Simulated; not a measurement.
## Charge state +2 of Ba_Ca-F_O in CaO (Fm-3m)

One charge state (+2) of a complex in CaO (Fm-3m), run in a cell of 54 host atoms with 1 Ca and 1 O taken out and 1 Ba and 1 F put in.

Calculated with an electronic-structure code; plane-wave PAW DFT, r2SCAN; relaxation and single points of a defect supercell at fixed charge in a uniform background.

## 1. Set-up

The cell holds 54 atoms: 26 Ca, 26 O, 1 F and 1 Ba. Its edges and angles: a = 10.173 Å, b = 10.173 Å, c = 10.173 Å, α = 60.0°, β = 60.0°, γ = 60.0°. It derives from CaO (space group Fm-3m). Nearest the centre at fractional (0.583, 0.583, 0.417): Ba51 at 1.20 Å, F28 at 1.20 Å, O44 at 2.68 Å, O32 at 2.68 Å, O34 at 2.68 Å, O46 at 2.68 Å, Ca35 at 2.68 Å, Ca47 at 2.68 Å. The cell carries charge +2.

As a file:

```xyz
54
Lattice="0.0000 7.1931 7.1931 7.1931 0.0000 7.1931 7.1931 7.1931 0.0000" Properties=species:S:1:pos:R:3 pbc="T T T"
Ca    0.0000    0.0000    0.0000
O     2.3977    2.3977    2.3977
Ca    2.3977    2.3977    0.0000
O     4.7954    4.7954    2.3977
Ca    4.7954    4.7954    0.0000
O     7.1931    7.1931    2.3977
Ca    2.3977    0.0000    2.3977
O     4.7954    2.3977    4.7954
Ca    4.7954    2.3977    2.3977
O     7.1931    4.7954    4.7954
Ca    7.1931    4.7954    2.3977
O     9.5908    7.1931    4.7954
Ca    4.7954    0.0000    4.7954
O     7.1931    2.3977    7.1931
Ca    7.1931    2.3977    4.7954
O     9.5908    4.7954    7.1931
Ca    9.5908    4.7954    4.7954
O    11.9885    7.1931    7.1931
Ca    0.0000    2.3977    2.3977
O     2.3977    4.7954    4.7954
Ca    2.3977    4.7954    2.3977
O     4.7954    7.1931    4.7954
Ca    4.7954    7.1931    2.3977
O     7.1931    9.5908    4.7954
Ca    2.3977    2.3977    4.7954
O     4.7954    4.7954    7.1931
Ca    4.7954    4.7954    4.7954
F     7.1931    7.1931    7.1931
Ca    7.1931    7.1931    4.7954
O     9.5908    9.5908    7.1931
Ca    4.7954    2.3977    7.1931
O     7.1931    4.7954    9.5908
Ca    7.1931    4.7954    7.1931
O     9.5908    7.1931    9.5908
Ca    9.5908    7.1931    7.1931
O    11.9885    9.5908    9.5908
Ca    0.0000    4.7954    4.7954
O     2.3977    7.1931    7.1931
Ca    2.3977    7.1931    4.7954
O     4.7954    9.5908    7.1931
Ca    4.7954    9.5908    4.7954
O     7.1931   11.9885    7.1931
Ca    2.3977    4.7954    7.1931
O     4.7954    7.1931    9.5908
Ca    4.7954    7.1931    7.1931
O     7.1931    9.5908    9.5908
Ca    7.1931    9.5908    7.1931
O     9.5908   11.9885    9.5908
Ca    4.7954    4.7954    9.5908
O     7.1931    7.1931   11.9885
Ba    7.1931    7.1931    9.5908
O     9.5908    9.5908   11.9885
Ca    9.5908    9.5908    9.5908
O    11.9885   11.9885   11.9885
```

Known beforehand: the electronic dielectric constant, 3.85, and the static one, 16.67, computed on the host (DFPT, PBEsol, on the r2SCAN cell), and a cell off the functional's own equilibrium shifts the ionic part.

The cell's shortest repeat is 10.2 Å.

The run is spin-polarised, with the moment locked to 1 μB.

## 2. Relaxation, r2SCAN

Each atom starts 0.05 Å or so off its site in a random direction: a symmetric start keeps its symmetry, and would miss off-centre moves and Jahn–Teller distortions. Forces are taken at one point at (¼, ¼, ¼). The cell holds 2 electrons fewer than the neutral one, with a uniform background that keeps it neutral on the whole. The electron count is odd, so at least one spin is unpaired; this run locks the moment at 1 μB.

File qp2_M1.relax/input.yaml:

```yaml
crystal:
  lattice:
    - [0.0, 2.39769239, 2.39769239]
    - [2.39769239, 0.0, 2.39769239]
    - [2.39769239, 2.39769239, 0.0]
  atoms:
    - { symbol: Ca, position: [0.0, 0.0, 0.0] }
    - { symbol: O, position: [0.5, 0.5, 0.5] }
  supercell: [3, 3, 3]
  defects:
    - { substitution: { at: 50, symbol: Ba } }
    - { substitution: { at: 27, symbol: F } }
total_charge: 2
basis:
  ecutwfc: 500
  xc_grid: 2
hamiltonian:
  xc: r2scan
  pseudopotentials: { kind: paw, paw: { folder: soft_1 } }
kpoints:
  mp_grid: { grid: [1, 1, 1], shift: [0.25, 0.25, 0.25] }
magnetization:
  spin_polarized: true
  initial_magnetization: 1
  spin_locking: { lock_magnetization: hard }
scf:
  occupations: { method: fixed }
  max_iter: 80
output:
  forces: true
  charged_corrections:
    epsilon: 3.85
    static_epsilon: 16.67
    defect_position: [0.583333, 0.583333, 0.416667]
relax:
  f_tol: 0.02
  max_steps: 80
  random_displacement: { amplitude: 0.05, seed: 2162 }
checkpoint:
  write: "../qp2_M1.relax.run"
  compress: false
  write_wavefunctions: true
  write_every: 100000
```

The run is started by

```sh
> dft run input.yaml --threads 4 --pin off --max-ram 15073MiB --backend cpu --events-out ev --progress --plain --runs-dir out
```

Numbers of over 12 decimals in the logs are rounded to 6 here.

The log of the run:

```text
[... repeated set-up lines and file paths are left out, and long positions are rounded to six places ...]
Warning: This run holds its total moment fixed (magnetization.spin_locking.lock_magnetization: hard) and mixes its density by anderson or broyden (scf.mixing.algorithm, typed or taken by auto). [...]
Engine: dft, aarch64-unknown-linux-gnu
Pseudopotentials: kind: paw
Pseudopotential: Ca, paw, valence charge 10, recommended cutoff 500 eV (meta_gga), soft_1/Ca.paw
Pseudopotential: O, paw, valence charge 6, recommended cutoff 500 eV (meta_gga), soft_1/O.paw
Pseudopotential: F, paw, valence charge 7, recommended cutoff 500 eV (meta_gga), soft_1/F.paw
Pseudopotential: Ba, paw, valence charge 10, recommended cutoff 500 eV (meta_gga), soft_1/Ba.paw
Functional definition: r2SCAN
  parameter k0 = 0.174
  parameter k1 = 0.065
  parameter a1 = 4.9479
  exchange = r2scan_x(k0 = k0, k1 = k1, a1 = a1)
  correlation = r2scan_c
Crystal: 54 atoms, lattice volume = 744.345 Å³
Basis set: ecut = 500 eV, 18883 PW (Γ), exchange–correlation on 150×150×150 points (8 copies of the dense FFT grid, shifted against one another)
Bands: 270, of which v1, the nominal top of the filled ones, is band 216 counted from 1 (215 counted from 0)
Symmetry: 1 space group operations
k-points: 1
Non-local potential: Ca, projectors of the file, l = 0: 3, l = 1: 2, l = 2: 2
Non-local potential: O, projectors of the file, l = 0: 2, l = 1: 2, l = 2: 1
Non-local potential: F, projectors of the file, l = 0: 2, l = 1: 2, l = 2: 1
Non-local potential: Ba, projectors of the file, l = 0: 3, l = 1: 2, l = 2: 2, l = 3: 2
PAW form: soft (Blöchl's): semilocal exchange-correlation on the pseudo side does not see the compensation charge
PAW frozen core: Ca, regenerated for the run's functional (the file was generated under x = pbe(κ = 0.804, μ = 0.219515), c = pbe(β = 0.066725))
PAW frozen core: O, regenerated for the run's functional (the file was generated under x = pbe(κ = 0.804, μ = 0.219515), c = pbe(β = 0.066725))
PAW frozen core: F, regenerated for the run's functional (the file was generated under x = pbe(κ = 0.804, μ = 0.219515), c = pbe(β = 0.066725))
PAW frozen core: Ba, regenerated for the run's functional (the file was generated under x = pbe(κ = 0.804, μ = 0.219515), c = pbe(β = 0.066725))
PAW one-centre angular grid: Ca, 302 points (default); XC on 160 Gauss nodes
PAW one-centre angular grid: O, 302 points (default); XC on 160 Gauss nodes
PAW one-centre angular grid: F, 302 points (default); XC on 160 Gauss nodes
PAW one-centre angular grid: Ba, 302 points (default); XC on 160 Gauss nodes
Initial density: superposition of atomic densities (chi_scale 0.1, normalization cell, long waves kept (reshape's long-wave potential 0.14 eV rms))
Starting moments: Σ|m| = 1 μB on 54 of 54 sites
Initial wavefunctions: pseudopotential atomic-orbital guess
Functional: x = r2scan, c = r2scan; τ floored in thin density (d = 2e-4 eV/Å³)
SCF iter   1: F=—  HF=-69055.752663 eV  |F-HF|=—  |Δ(HF+E_count)|=         —  Δρ=6.74e-2 (↑5.52e-2 ↓6.74e-2)  dr2=1.27e2  dr2_τ=7.49e-1  dr2_m=6.82e-1  M=1.000 μB ∫|m|=1.091 μB  β_m=1.20  ethr=3.10e-3  ⟨swp⟩=5.0  Hψ=1649  notcnv=0  defer=108
preconditioner: auto → Resta (q_TF=auto, 2.491 Å⁻¹)  ε∞=3.1  [insulator: Δε(μ)=0.511 eV  Ē_g=18.365 eV  n_scr=180 (ndim 8)  ℏωp=26.4 eV  f_vac=0.000  ε∞_Penn≈3.1]
spin=Collinear: Resta preconditioning applied to the charge; magnetization (m = ρ↑ − ρ↓) channel mixes plain (no charge-response kernel on spin).
SCF iter   2: F=—  HF=-69038.598551 eV  |F-HF|=—  |Δ(HF+E_count)|=    1.72e1  Δρ=2.96e-2 (↑2.21e-2 ↓2.96e-2)  dr2=1.59e1  dr2_τ=4.52e-1  dr2_m=1.15e0  M=1.000 μB ∫|m|=1.122 μB  β_m=1.20  ethr=3.10e-3  ⟨swp⟩=6.0  Hψ=1726  notcnv=0  defer=105  κ⁻¹=1.0e0(r=1)
SCF iter   3: F=—  HF=-69037.973121 eV  |F-HF|=—  |Δ(HF+E_count)|=   6.25e-1  Δρ=1.70e-2 (↑1.54e-2 ↓1.70e-2)  dr2=7.94e0  dr2_τ=9.20e-2  dr2_m=2.08e-1  M=1.000 μB ∫|m|=1.187 μB  β_m=1.20  ethr=3.10e-3  ⟨swp⟩=2.5  Hψ=965  notcnv=0  defer=106  κ⁻¹=6.0e-2(r=2)
SCF iter   4: F=—  HF=-69038.277252 eV  |F-HF|=—  |Δ(HF+E_count)|=   3.04e-1  Δρ=1.08e-2 (↑9.95e-3 ↓1.08e-2)  dr2=3.78e0  dr2_τ=3.50e-2  dr2_m=1.47e-2  M=1.000 μB ∫|m|=1.203 μB  β_m=1.20  ethr=1.84e-3  ⟨swp⟩=4.0  Hψ=898  notcnv=0  defer=102  κ⁻¹=1.1e-2(r=3)
SCF iter   5: F=—  HF=-69038.969438 eV  |F-HF|=—  |Δ(HF+E_count)|=   6.92e-1  Δρ=2.24e-2 (↑5.26e-3 ↓2.24e-2)  dr2=4.75e0  dr2_τ=1.18e-1  dr2_m=8.70e-1  M=1.000 μB ∫|m|=1.331 μB  β_m=1.20  ethr=8.77e-4  ⟨swp⟩=6.0  Hψ=1146  notcnv=0  defer=102  κ⁻¹=6.0e-3(r=4)
SCF iter   6: F=—  HF=-69038.948007 eV  |F-HF|=—  |Δ(HF+E_count)|=   2.14e-2  Δρ=1.62e-2 (↑4.07e-3 ↓1.62e-2)  dr2=2.89e0  dr2_τ=5.34e-2  dr2_m=4.00e-1  M=1.000 μB ∫|m|=1.275 μB  β_m=1.20  ethr=8.77e-4  ⟨swp⟩=2.0  Hψ=691  notcnv=0  defer=101  κ⁻¹=8.9e-4(r=5)
SCF iter   7: F=—  HF=-69038.844587 eV  |F-HF|=—  |Δ(HF+E_count)|=   1.03e-1  Δρ=1.03e-2 (↑2.86e-3 ↓1.03e-2)  dr2=1.07e0  dr2_τ=2.29e-2  dr2_m=1.75e-1  M=1.000 μB ∫|m|=1.235 μB  β_m=1.20  ethr=6.71e-4  ⟨swp⟩=4.5  Hψ=656  notcnv=0  defer=101  κ⁻¹=5.4e-4(r=6)
SCF iter   8: F=—  HF=-69038.842953 eV  |F-HF|=—  |Δ(HF+E_count)|=   1.63e-3  Δρ=3.73e-3 (↑1.95e-3 ↓3.73e-3)  dr2=1.63e-1  dr2_τ=3.22e-3  dr2_m=2.15e-2  M=1.000 μB ∫|m|=1.191 μB  β_m=1.20  ethr=2.48e-4  ⟨swp⟩=2.0  Hψ=690  notcnv=0  defer=105  κ⁻¹=5.3e-4(r=7)
SCF iter   9: F=—  HF=-69038.861797 eV  |F-HF|=—  |Δ(HF+E_count)|=   1.88e-2  Δρ=2.08e-3 (↑1.17e-3 ↓2.08e-3)  dr2=5.11e-2  dr2_τ=1.14e-3  dr2_m=5.14e-3  M=1.000 μB ∫|m|=1.198 μB  β_m=1.20  ethr=3.77e-5  ⟨swp⟩=3.5  Hψ=826  notcnv=0  defer=105  κ⁻¹=2.0e-4(r=8)
SCF iter  10: F=—  HF=-69038.862980 eV  |F-HF|=—  |Δ(HF+E_count)|=   1.18e-3  Δρ=1.78e-3 (↑9.21e-4 ↓1.78e-3)  dr2=3.83e-2  dr2_τ=7.29e-4  dr2_m=4.16e-3  M=1.000 μB ∫|m|=1.191 μB  β_m=1.20  ethr=1.19e-5  ⟨swp⟩=3.0  Hψ=633  notcnv=0  defer=105  κ⁻¹=4.3e-4(r=8)
SCF iter  11: F=—  HF=-69038.866152 eV  |F-HF|=—  |Δ(HF+E_count)|=   3.17e-3  Δρ=6.99e-4 (↑3.47e-4 ↓6.99e-4)  dr2=5.84e-3  dr2_τ=1.34e-4  dr2_m=7.59e-4  M=1.000 μB ∫|m|=1.194 μB  β_m=1.20  ethr=8.88e-6  ⟨swp⟩=3.0  Hψ=716  notcnv=0  defer=105  κ⁻¹=9.1e-5(r=8)
SCF iter  12: F=—  HF=-69038.868538 eV  |F-HF|=—  |Δ(HF+E_count)|=   2.39e-3  Δρ=1.28e-3 (↑1.62e-4 ↓1.28e-3)  dr2=1.63e-2  dr2_τ=2.91e-4  dr2_m=2.84e-3  M=1.000 μB ∫|m|=1.193 μB  β_m=1.20  ethr=1.35e-6  ⟨swp⟩=2.0  Hψ=842  notcnv=0  defer=105  κ⁻¹=3.8e-5(r=8)
[...]
relax step   3: F+E_penalty+E_count = -69040.55827846 eV  Δ(F+E_penalty+E_count) = -1.686e-1 eV  max|allowed force component| = 1.191e-1 eV/Å  Δτ_max = 0.0570 Å  (13 SCF iters, dr2 threshold 3.00e-5 eV, accepted)
relax step   4: F+E_penalty+E_count = -69040.56504614 eV  Δ(F+E_penalty+E_count) = -6.768e-3 eV  max|allowed force component| = 1.075e-1 eV/Å  Δτ_max = 0.0293 Å  (14 SCF iters, dr2 threshold 8.86e-7 eV, accepted)
relax step   5: F+E_penalty+E_count = -69040.57207355 eV  Δ(F+E_penalty+E_count) = -7.027e-3 eV  max|allowed force component| = 5.020e-2 eV/Å  Δτ_max = 0.0190 Å  (11 SCF iters, dr2 threshold 7.22e-7 eV, accepted)
relax step   6: F+E_penalty+E_count = -69040.56188041 eV  Δ(F+E_penalty+E_count) = +1.019e-2 eV  max|allowed force component| = 1.573e-1 eV/Å  Δτ_max = 0.0338 Å  (12 SCF iters, dr2 threshold 5.50e-7 eV, rejected (line search))
relax step   7: F+E_penalty+E_count = -69040.57246243 eV  Δ(F+E_penalty+E_count) = -3.889e-4 eV  max|allowed force component| = 4.361e-2 eV/Å  Δτ_max = 0.0150 Å  (14 SCF iters, accepted)
relax step   8: F+E_penalty+E_count = -69040.57307961 eV  Δ(F+E_penalty+E_count) = -6.172e-4 eV  max|allowed force component| = 8.212e-3 eV/Å  Δτ_max = 0.0063 Å  (11 SCF iters, dr2 threshold 4.15e-7 eV, accepted)
iter 1 solved again at ethr=2.96e-12 eV; its pass at ethr=3.10e-3 eV (dr2=1.28e-8 eV) is discarded
SCF iter   1: F=—  HF=-69040.573080 eV  |F-HF|=—  |Δ(HF+E_count)|=         —  Δρ=1.00e-6 (↑8.60e-7 ↓1.00e-6)  dr2=1.27e-8  dr2_τ=4.37e-10  dr2_m=5.74e-10  M=1.000 μB ∫|m|=1.226 μB  β_m=1.20  ethr=2.96e-12  ⟨swp⟩=3.0  Hψ=1741  notcnv=0  defer=99
SCF iter   2: F=-69040.573080 eV  HF=-69040.573080 eV  |F-HF|=1.94e-9  |Δ(HF+E_count)|=   1.22e-9  Δρ=6.81e-7 (↑6.09e-7 ↓6.81e-7)  dr2=5.52e-9  dr2_τ=2.05e-10  dr2_m=2.64e-10  M=1.000 μB ∫|m|=1.226 μB  ethr=2.95e-12  ⟨swp⟩=1.0  Hψ=1282  notcnv=0
SCF 9 converged in 2 iterations: F = -69040.573080 eV  dr2 = 5.52e-9
relax step   9: F+E_penalty+E_count = -69040.57307961 eV  Δ(F+E_penalty+E_count) = -3.492e-9 eV  max|allowed force component| = 8.229e-3 eV/Å  Δτ_max = 0.0000 Å  (2 SCF iters, accepted)
NSCF: frozen V_eff on 1 k-points
the band table was solved once a step of the walk had ended and its energy, with any forces and stress, was formed, with the checks that follow a solve (2484 applications of the Hamiltonian). They found nothing against the state; [...]
iter 1 solved again at ethr=1.32e-12 eV; its pass at ethr=3.10e-3 eV (dr2=5.71e-9 eV) is discarded
SCF iter   1: F=—  HF=-69040.573080 eV  |F-HF|=—  |Δ(HF+E_count)|=         —  Δρ=6.81e-7 (↑6.10e-7 ↓6.81e-7)  dr2=5.53e-9  dr2_τ=2.05e-10  dr2_m=2.64e-10  M=1.000 μB ∫|m|=1.226 μB  β_m=1.20  ethr=1.32e-12  ⟨swp⟩=2.0  Hψ=1901  notcnv=0
SCF iter   2: F=-69040.573080 eV  HF=-69040.573080 eV  |F-HF|=3.93e-10  |Δ(HF+E_count)|=   1.32e-9  Δρ=5.56e-7 (↑4.41e-7 ↓5.56e-7)  dr2=4.25e-9  dr2_τ=1.09e-10  dr2_m=1.51e-10  M=1.000 μB ∫|m|=1.226 μB  ethr=1.28e-12  ⟨swp⟩=2.0  Hψ=927  notcnv=0
SCF 10 converged in 2 iterations: F = -69040.573080 eV  dr2 = 4.25e-9
NSCF: frozen V_eff on 1 k-points
the band table was solved once a step of the walk had ended and its energy, with any forces and stress, was formed, with the checks that follow a solve (1776 applications of the Hamiltonian). They found nothing against the state; [...]
SCF converged after 2 iterations
Stability not checked: this state was not tested for a lower state beside it, because the mixer in use, unlike msr1, does not test its closes by its own steps (another_mixer; see scf.mixing.algorithm and scf.lower_state_search)
Magnetization: 1.0000 μB (216.0000 up, 215.0000 down)
Absolute magnetization: 1.2278 μB (∫|ρ↑−ρ↓|, with the PAW one-centre terms)
Spin contamination: 0.0028 ħ² per cell (⟨S²⟩ above its minimum at these occupations)
Per-site moments (μB) at R_I (Å): [(-0.000616995, 0.946282), (0.055536, 0.974536), (-0.00073521, 0.989067), [... 51 left out ...]
Free energy (F): -69040.573080 eV
Harris-Foulkes:  -69040.573080 eV  (|F-HF|=3.93e-10)
Internal energy: -69040.573080 eV  (E = F + TS)
E sigma→0 (E₀):  -69040.573080 eV
Fermi energy:    7.602746 (↑ 7.570648, ↓ 7.602746) eV
--- Per-component energies (eV) ---
  E_band       = -2885.643160
  E_kinetic    = 11442.998506
  E_local      = -23804.407655  (includes V_loc(G=0)·N_el)
  E_nonlocal   = 3851.605492
  E_hartree    = 7946.877342
  E_xc         = -5452.325308
  E_vxc        = -7644.582392  (∫ρ·V_xc dr)
  E_paw        = -32361.445914  (= ΣΔE_a)
  E_vpaw       = -3094.298701  (= ΣTr[D̂ρ^β])
  E_aug_tail   = 0.007259  (compensation charges beyond the density's cutoff)
  E_vtau       = 469.279650  (kinetic-family band-sum trace: ∫τ·v_τ [+ j·A + Jᵃ·Aᵃ] dr)
  E_ewald      = -30657.354056
  E_core_change = -6.528746  (= ΣΔE_core)
  E_smearing   = -0.000000  (= −TS)
  E_closure    = -0.000000  (closes the sum)
  E_deformation_potential = 39.336205  (in the stress; not in F)
  Σ components = -69040.573080   (vs F -69040.573080, Δ=0.00e0)
--- Forces (eV/Å), atoms counted from 1 ---
  atom   1  Ca    -0.00358214     0.00229692     0.00374026
  atom   2  O     -0.00033617     0.00145181     0.00201231
  [... 25 atoms left out ...]
  atom  28  F     -0.00017635     0.00120188     0.00273469
  [... 3 atoms left out ...]
  atom  32  O      0.00380544     0.00098986     0.00083590
  atom  33  Ca    -0.00087873    -0.00149571    -0.00006828
  atom  34  O     -0.00202826    -0.00359121     0.00223693
  atom  35  Ca     0.00012277    -0.00112885     0.00128338
  [... 8 atoms left out ...]
  atom  44  O     -0.00076987     0.00319586    -0.00140232
  atom  45  Ca    -0.00185782    -0.00124433     0.00027841
  atom  46  O     -0.00445723    -0.00008435    -0.00069480
  atom  47  Ca    -0.00095809     0.00138562     0.00067936
  [... 3 atoms left out ...]
  atom  51  Ba     0.00323390     0.00016432    -0.00247907
  [... 3 atoms left out ...]
  max |Σ_I F_I| component: 4.60e-2 eV/Å
--- Charged-cell corrections in eV (Makov–Payne, q = +2.000 e, ε = 16.670) ---
  F (periodic)     = -69040.573080  (uncorrected; the corrections below are reported, never added to it)
  E_corr1          = +0.550589  (monopole, q²α_M/2εL)
  F Makov-Payne    = -69040.022490  (F + E_corr1; no measured alignment; for a localised charge, not one spread in a band: unchecked)
  no potential alignment in this run, which stands beside a crystal: run the host's input off dft write-host-input, and read the two finished runs by dft place-levels (neither reads a slab, a wire or a sheet, whose cell leaves a vacuum)
--- Band table (eV) ---
  k-point 0 ↑: bands = ["-31.4119", "-31.3968", "-31.3964", "-31.3842", [... 262 left out ...] "16.1383", "16.1590", "16.1658", "16.2005"]
  k-point 0 ↓: bands = ["-31.4133", "-31.3982", "-31.3978", "-31.3856", [... 262 left out ...] "16.1463", "16.1651", "16.1732", "16.2072"]
--- Relaxed structure (9 steps of the walk, 8 accepted, 0 SCFs on fresh bases) ---
  F+E_penalty+E_count = -69040.57307961 eV   max|allowed force component| = 8.229e-3 eV/Å
  atoms:
    - { symbol: Ca, position: [0.001436, -0.000316, -0.000736] }
    - { symbol: O, position: [0.167657, 0.165996, 0.165913] }
    [... 25 atoms left out ...]
    - { symbol: F, position: [0.487006, 0.485305, 0.513608] }
    [... 3 atoms left out ...]
    - { symbol: O, position: [0.490138, 0.842070, 0.159306] }
    - { symbol: Ca, position: [0.324224, 0.672185, 0.327337] }
    - { symbol: O, position: [0.490161, 0.841752, 0.508151] }
    - { symbol: Ca, position: [0.324258, 0.672153, 0.675869] }
    [... 8 atoms left out ...]
    - { symbol: O, position: [0.843720, 0.488493, 0.159356] }
    - { symbol: Ca, position: [0.673874, 0.322504, 0.327396] }
    - { symbol: O, position: [0.843411, 0.488532, 0.508117] }
    - { symbol: Ca, position: [0.673857, 0.322562, 0.675829] }
    [... 3 atoms left out ...]
    - { symbol: Ba, position: [0.668559, 0.666897, 0.331978] }
    [... 3 atoms left out ...]
```

It took 6.2 min on 4 threads of Arm Neoverse V2, shared host; peak memory 3.3 GiB.

The steps of the relaxation:

| step | energy less that of the first step (eV) | largest force component (eV/Å) |
| --- | --- | --- |
| 1 | 0.0000 | 2.8423 |
| 2 | -1.5210 | 0.6929 |
| 3 | -1.6896 | 0.1191 |
| 4 | -1.6964 | 0.1075 |
| 5 | -1.7034 | 0.0502 |
| 6 | -1.6932 | 0.1573 |
| 7 | -1.7038 | 0.0436 |
| 8 | -1.7044 | 0.0082 |
| 9 | -1.7044 | 0.0082 |

Relaxation step 6 was tried and not accepted.

The atoms that moved most (Å, from the sites as typed, ahead of the random displacement, the mean shift of all atoms taken out):

| atom | dx | dy | dz | length |
| --- | --- | --- | --- | --- |
| F28 | 0.000 | 0.000 | -0.202 | 0.202 |
| O32 | 0.018 | -0.129 | -0.011 | 0.130 |
| O44 | -0.128 | 0.017 | -0.011 | 0.129 |
| O34 | 0.127 | -0.017 | -0.013 | 0.129 |
| O46 | -0.016 | 0.126 | -0.013 | 0.128 |
| Ca35 | 0.113 | -0.004 | -0.028 | 0.117 |
| Ca33 | 0.004 | -0.113 | -0.028 | 0.117 |
| Ca47 | -0.004 | 0.113 | -0.028 | 0.116 |

The largest force component ends at 0.0082 eV/Å, within the tolerance of 0.02 eV/Å. The energy fell by 1.70 eV, counted from the randomly displaced start.

Neighbours of the ideal centre at the end:

| atom | distance (Å) |
| --- | --- |
| Ba51 | 1.214 |
| F28 | 1.398 |
| O34 | 2.783 |
| Ca35 | 2.787 |
| O32 | 2.789 |
| Ca33 | 2.790 |
| O46 | 2.794 |
| Ca47 | 2.798 |
| O44 | 2.799 |
| Ca45 | 2.800 |

(Continued in part 2 of 2.)

[Logs are printed without paths, hosts, clocks, repeated set-up lines and the standing remarks that a program may print on its own settings, such as how far it seeks lower states.]

[Hosts, paths, dates, database ids (printed as entryN), source tags and the programs' standing remarks are cut or masked in the printed files.]

[A defect's name tells the site on which it was built; relaxed atoms can leave that site.]

[For some hosts the program warned that the k-mesh of the response run may be too coarse for force constants and the static dielectric constant; such warnings are not shown here.]
